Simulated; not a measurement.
# H_i (bond centre, by Cl) in NaCl (Fm-3m), charge −1, part 2 of 2

How does the lattice of NaCl (Fm-3m) respond to H_i (bond centre, by Cl) at charge −1, and which states lie at the filling edge? The model is a cell of 54 host atoms with 1 H put in.

Plane-wave PAW DFT, PBEsol; relaxation and single points of a defect supercell at fixed charge in a uniform background.

So far: Set-up; Relaxing the atoms, PBEsol.

### Step 3. Single point on the relaxed structure

Level of this step: plane-wave PAW DFT, PBEsol; single point of a charged defect supercell on the structure relaxed with PBEsol; PAW set soft_1.

Defect states can disperse in a cell of this size, so the energy is taken again at a 2×2×2 shifted mesh, on the relaxed structure. This run also reports how far each state near the gap is spread.

The sampling is now a 2×2×2 shifted mesh.

Contents of qm1.point/input.yaml:

```yaml
crystal:
  checkpoint: "../qm1.relax.run"
  host: checkpoint
total_charge: -1
basis:
  ecutwfc: 420
  xc_grid: 2
hamiltonian:
  xc: pbesol
  pseudopotentials: { kind: paw, paw: { folder: soft_1 }, xc_functional: pbe }
kpoints:
  mp_grid: { grid: [2, 2, 2], shift: [0.5, 0.5, 0.5] }
scf:
  occupations: { method: fermi_dirac, width: 0.01 }
  max_iter: 80
output:
  forces: true
  eigenvalues: true
  charged_corrections:
    epsilon: 2.56
    static_epsilon: 6.02
    defect_position: [0.416667, 0.583333, 0.583333]
  eigenstates: { localisation: true }
  populations: true
  band_densities: [{ bands: [v1, v1] }, { bands: [c1, c1] }]
  write_density: true
  write_potential: true
  volumetric_format: npy
checkpoint:
  read: "../qm1.relax.run"
  write: "../qm1.point.run"
  compress: false
  write_wavefunctions: false
  write_every: 100000
```

Run with:

```console
dft run input.yaml --threads 4 --pin off --max-ram 7536MiB --backend cpu --events-out ev --progress --plain --runs-dir out
```

Numbers of over 12 decimals in the logs are rounded to 6 here.

Log:

```text
[...]
crystal.checkpoint: the structure is that of <dir>, a `relax` run, at its step 16: its result, under pbesol at a charge of -1 e; 55 atoms read, 0 with a starting moment; crystal.structure_sha256 for this input is
[...]
Crystal: 55 atoms, lattice volume = 1186.628 Å³
Basis set: ecut = 420 eV, 23289 PW (Γ), exchange–correlation on 160×160×160 points (8 copies of the dense FFT grid, shifted against one another)
Bands: 272, of which v1, the nominal top of the filled ones, is band 217 counted from 1 (216 counted from 0)
Symmetry: 1 space group operations
[...]
k-points: 4 of 8 (time reversal used)
[...]
Stability of the state it starts from, as read at its close in the unpolarized treatment: not read negative (Ritz values of 1 − χ₀K, real part plus size of imaginary part, from 1.1 to 1.4, by its mixing steps under no symmetry)
[...]
iter 1 solved again at ethr=5.91e-7 eV; its pass at ethr=3.10e-3 eV (dr2=2.56e-3 eV) is discarded
[...]
SCF iter   5: F=-68596.718895 eV  HF=-68596.718895 eV  |F-HF|=3.05e-8  |Δ(HF+E_count)|=   7.37e-7  Δρ=2.51e-6  dr2=7.12e-8  ethr=2.30e-11  ⟨swp⟩=18.2  Hψ=9805  notcnv=0
SCF 1 converged in 5 iterations: F = -68596.718895 eV  dr2 = 7.12e-8
[...]
SCF converged after 5 iterations
Free energy (F): -68596.718895 eV
[...]
Internal energy: -68596.718895 eV  (E = F + TS)
E sigma→0 (E₀):  -68596.718895 eV
Fermi energy:    5.302558 eV
[...]
--- Forces (eV/Å), atoms counted from 1 ---
  atom   1  Na     0.00005761    -0.00101651    -0.00132386
  atom   2  Cl     0.00024380     0.00132953    -0.00324487
  [... 13 atoms left out ...]
  atom  16  Cl     0.00054609    -0.00282966     0.00070541
  [... 11 atoms left out ...]
  atom  28  Cl    -0.01061463    -0.01134621    -0.00052594
  atom  29  Na     0.00851173     0.00852978     0.00922527
  atom  30  Cl    -0.00670195    -0.00775770    -0.00716079
  [... 2 atoms left out ...]
  atom  33  Na     0.00074563    -0.00036878     0.00060166
  atom  34  Cl     0.00063171     0.00170820     0.00004486
  atom  35  Na    -0.00401526     0.00731273    -0.00336720
  [... 11 atoms left out ...]
  atom  47  Na     0.00744192    -0.00415614    -0.00345476
  [... 3 atoms left out ...]
  atom  51  Na     0.00074103     0.00117508    -0.00064167
  [... 3 atoms left out ...]
  atom  55  H      0.01542083     0.01563576     0.01522981
  max |Σ_I F_I| component: 3.37e-5 eV/Å
--- Charged-cell corrections in eV (Makov–Payne, q = -1.000 e, ε = 2.560 of the electrons, 6.020 with the ions) ---
[...]
E_corr1          = +0.767273  (monopole, q²α_M/2εL)
  F Makov-Payne    = n/a  (the rows are of the electrons' constant alone; dft place-levels tells what screens the charge)
[...]
--- Band table (eV) ---
[...]
[... further k-points left out ...]
--- Löwdin populations: 55 sites ---
  site symbol       q [e]
     0     Na      8.3187
     1     Cl      7.6529
  [... 13 atoms left out ...]
    15     Cl      7.6529
  [... 11 atoms left out ...]
    27     Cl      7.6594
    28     Na      8.3257
    29     Cl      7.6593
  [... 2 atoms left out ...]
    32     Na      8.3205
    33     Cl      7.6530
    34     Na      8.3255
  [... 11 atoms left out ...]
    46     Na      8.3255
  [... 3 atoms left out ...]
    50     Na      8.3206
  [... 3 atoms left out ...]
    54      H      1.6030
  spilling = 0.002571 (of n_electrons = 434.000000)
--- Band densities, each state counted as filled ---
  window                                       electrons  max residual (eV)  cut levels
  bands: [v1, v1]                               2.000000             3.4e-9           0
  bands: [c1, c1]                               2.000000             3.5e-4           0
```

Run time: 45 s. Hardware: 4 threads of Intel Xeon Platinum 8375C at 2.90GHz (Ice Lake), shared host; peak memory 5.4 GiB; 2.9 min of CPU time.

Under PBEsol at a 2×2×2 shifted mesh the largest force component on this structure is 0.02 eV/Å.

States next to the filling edge at the first k-point, on the run's own zero (eigenstates.tsv). The participation number counts the atoms that a state is spread over, of 55; bands count from 0.

```
spin  band  energy (eV)  occupation  participation  largest share on  share
both   211        1.141        2.00            9.8              Cl30   0.23
both   212        1.141        2.00            9.9              Cl30   0.23
both   213        1.172        2.00            6.4              Cl30   0.33
both   214        1.309        2.00            7.5              Cl24   0.26
both   215        1.309        2.00            7.5              Cl28   0.26
both   216        4.082        2.00            2.6               H55   0.61
both   217        6.467        0.00           52.1               Na1   0.03
both   218        7.646        0.00           52.8               Na5   0.03
both   219        8.078        0.00           48.6              Na25   0.04
both   220        8.078        0.00           48.6              Na35   0.03
both   221        8.126        0.00           43.8              Cl50   0.05
```

Under PBEsol at the first k-point of a 2×2×2 shifted mesh, the highest filled state is spread over 3 of 55 atoms, and the lowest empty one, 2.38 eV above it, is spread over 52 of 55 atoms.

Löwdin populations of the atoms near the centre, and their excess over far atoms of the same element, which can also hold differences between inequivalent host sites (the log counts sites from 0):

```
atom  distance from the centre (Å)  electrons  excess
Na35                          1.24      8.325   0.007
Cl28                          1.67      7.659   0.007
 H55                          1.95      1.603       -
Na47                          2.89      8.325   0.007
Na29                          2.91      8.326   0.007
Cl16                          3.14      7.653   0.001
Cl34                          3.14      7.653   0.001
Na33                          3.20      8.321   0.002
```

Smooth density of the highest filled band in the bc plane at fractional x = 0.417, through the centre, with atoms of H within 0.45 Å of it.

Ten steps, logarithmic in the rise over the least value, from '0' (0.00 × 1e-1 Å⁻³) to '9' (9.66 × 1e-1 Å⁻³), each cell a mean:
```
000000000000000000000000000000000
000000000000000000000000000000000
000001100012210001000000000000000
000000100134443101100000000000000
000000000135776420000000000000000
000000000135899752000000000000000
000000000024689864200000000000000
000000000002456654200000000000000
000000000000123333200000000000000
000000000000000110000000000000000
000000000000000000000000000000000
000000000000000001100000000000000
000000000000000000000000000000000
000000000000000000000000000000000
000000000000000000000000000000000
000000000000000000000000000000000
000000000000000000000000000000000
000000000000000000000000000000000
000000000000000000000000000000000
000000000000000000000000000000000
000000000000000000000000000000000
000000000000000000000000000000000
000000000000000000000000000000000
000000000000000000000000000000000
```
Columns run along b (11.9 Å), rows up along c (11.9 Å). Atoms in or near the plane, at fractional coordinates: H at (0.42, 0.75).

Smooth density of the lowest empty band in the bc plane at fractional x = 0.417, through the centre, with atoms of H within 0.45 Å of it.

Ten steps, logarithmic in the rise over the least value, from '0' (0.01 × 1e-2 Å⁻³) to '9' (1.40 × 1e-2 Å⁻³), each cell a mean:
```
333334444433444332222234544455443
332232233321233222222233433333443
433233211222111012332233322453234
444322100123432000222234432355313
444443210135776410012334443223213
455554432125899741123344555443333
555555543213689853123455555555545
555555554310256653212455555555555
555444455431112332222345544445554
554322334544321111223455543223455
665324533455543100123455542454345
666533553345554311223455553355325
566653232245555432332345554323324
566665433345555443222345555543334
666666655555555544322344555555555
666666665555554444433334445556555
555444555545544323343334433345554
555322234555543121234444421223455
655324543455553245324555532454245
565433553345554235533566653355324
555543233345555422333456665433213
455555443445555443223456666653223
445555555555555444334556666665444
444445555555554433333455666665543
```
Columns run along b (11.9 Å), rows up along c (11.9 Å). Atoms in or near the plane, at fractional coordinates: H at (0.42, 0.75).

Electrostatic potential energy in the bc plane at fractional x = 0.417, through the centre, with atoms of H within 0.45 Å of it. With pseudopotentials it is smooth inside the atoms' cores, unlike the true potential.

Ten even steps from '0' (-5.5 eV) to '9' (7.9 eV), each cell a mean:
```
578999986313689998864346889987643
567777887410478877776556787677765
778754688865678875467877886213787
999876679999899997567999998400489
999998889999879999888999999864579
999999988999501899888999999988789
899999886678941498766789999987777
689999976314799998621478999987545
468999987400479999730157899987632
467877788754578999875457887777764
777862037887788888888778886213787
888884004899999975578999998400488
999998645899999986468999999864589
999999887899999998777999999988789
899999877778999999877899999987777
689999875456899999765578999987545
468999876324689999864346899987632
467877777644678767876446787677764
777862137877778610378767786203787
888984004898888740048888887400488
999998646899999986457999999864589
999999988899999998878999999988789
899999988889999999877789999987778
789999876567899999765568999987555
```
Columns run along b (11.9 Å; values clipped at the 3rd and 97th percentile), rows up along c (11.9 Å). Atoms in or near the plane, at fractional coordinates: H at (0.42, 0.75).

From the caveats of place-levels on the PBEsol run of this state at a 2×2×2 shifted mesh, each cut to its opening words:

- charge −1: its alignment with the host at atomic sites is doubtful: the cell is too small to show whether the defect's potential has decayed: take a larger one

### Step 4. Results

| Item | Value |
| --- | --- |
| charge | −1 |
| total moment | none, the run has no spin polarisation |
| energy gained in the first finished relaxation of this state as set up | 4.61 eV, from the start as set up |
| largest displacement from the places given at the start | 1.94 Å |
| neighbours of H55 | Na 2.13, Na 2.14, Na 2.14, Na 2.14, Cl 2.81, Cl 2.81, Cl 2.81, Cl 2.83 Å |
| correction by place-levels, image charge and alignment (PBEsol) | 0.30 eV |
| highest filled state at the first k-point | spread over 3 of 55 atoms |
| lowest empty state at the first k-point | 2.38 eV above it, spread over 52 of 55 atoms |

In words: At charge −1 the cell relaxes by 4.61 eV from its start (a figure that depends in part on that start) in its first finished relaxation; after the last one (PBEsol) atoms stand up to 1.94 Å from the places given at the start; at the first k-point the highest filled state is spread over 3 of 55 atoms and the lowest empty one lies 2.38 eV above it. place-levels (PBEsol) holds charge −1 at 0 μB, and puts (0/−1) at 3.40 eV (no change of the lowest state) above the valence top, with a gap of 5.01 eV. The energy fell by 4.608 eV from the randomly displaced start; against the sites as typed, H55 ends farthest off, by 1.94 Å, once the mean shift is taken out. H55 ends 1.95 Å from where it was put, so the defect's name tells the start alone. Against a neutral run at the same places, place-levels reads the difference in charge as narrow (0.82 Å where it is widest against the cell, wide from 1.68 Å); the carrier so read can be that of either run. Limits: PBEsol makes the gap too small and tends to spread out bound carriers.

[Logs are printed without paths, hosts, clocks, repeated set-up lines and the standing remarks that a program may print on its own settings, such as how far it seeks lower states.]

[Hosts, paths, dates, database ids (printed as entryN), source tags and the programs' standing remarks are cut or masked in the printed files.]

[A defect's name tells the site on which it was built; relaxed atoms can leave that site.]

[For some hosts the program warned that the k-mesh of the response run may be too coarse for force constants and the static dielectric constant; such warnings are not shown here.]
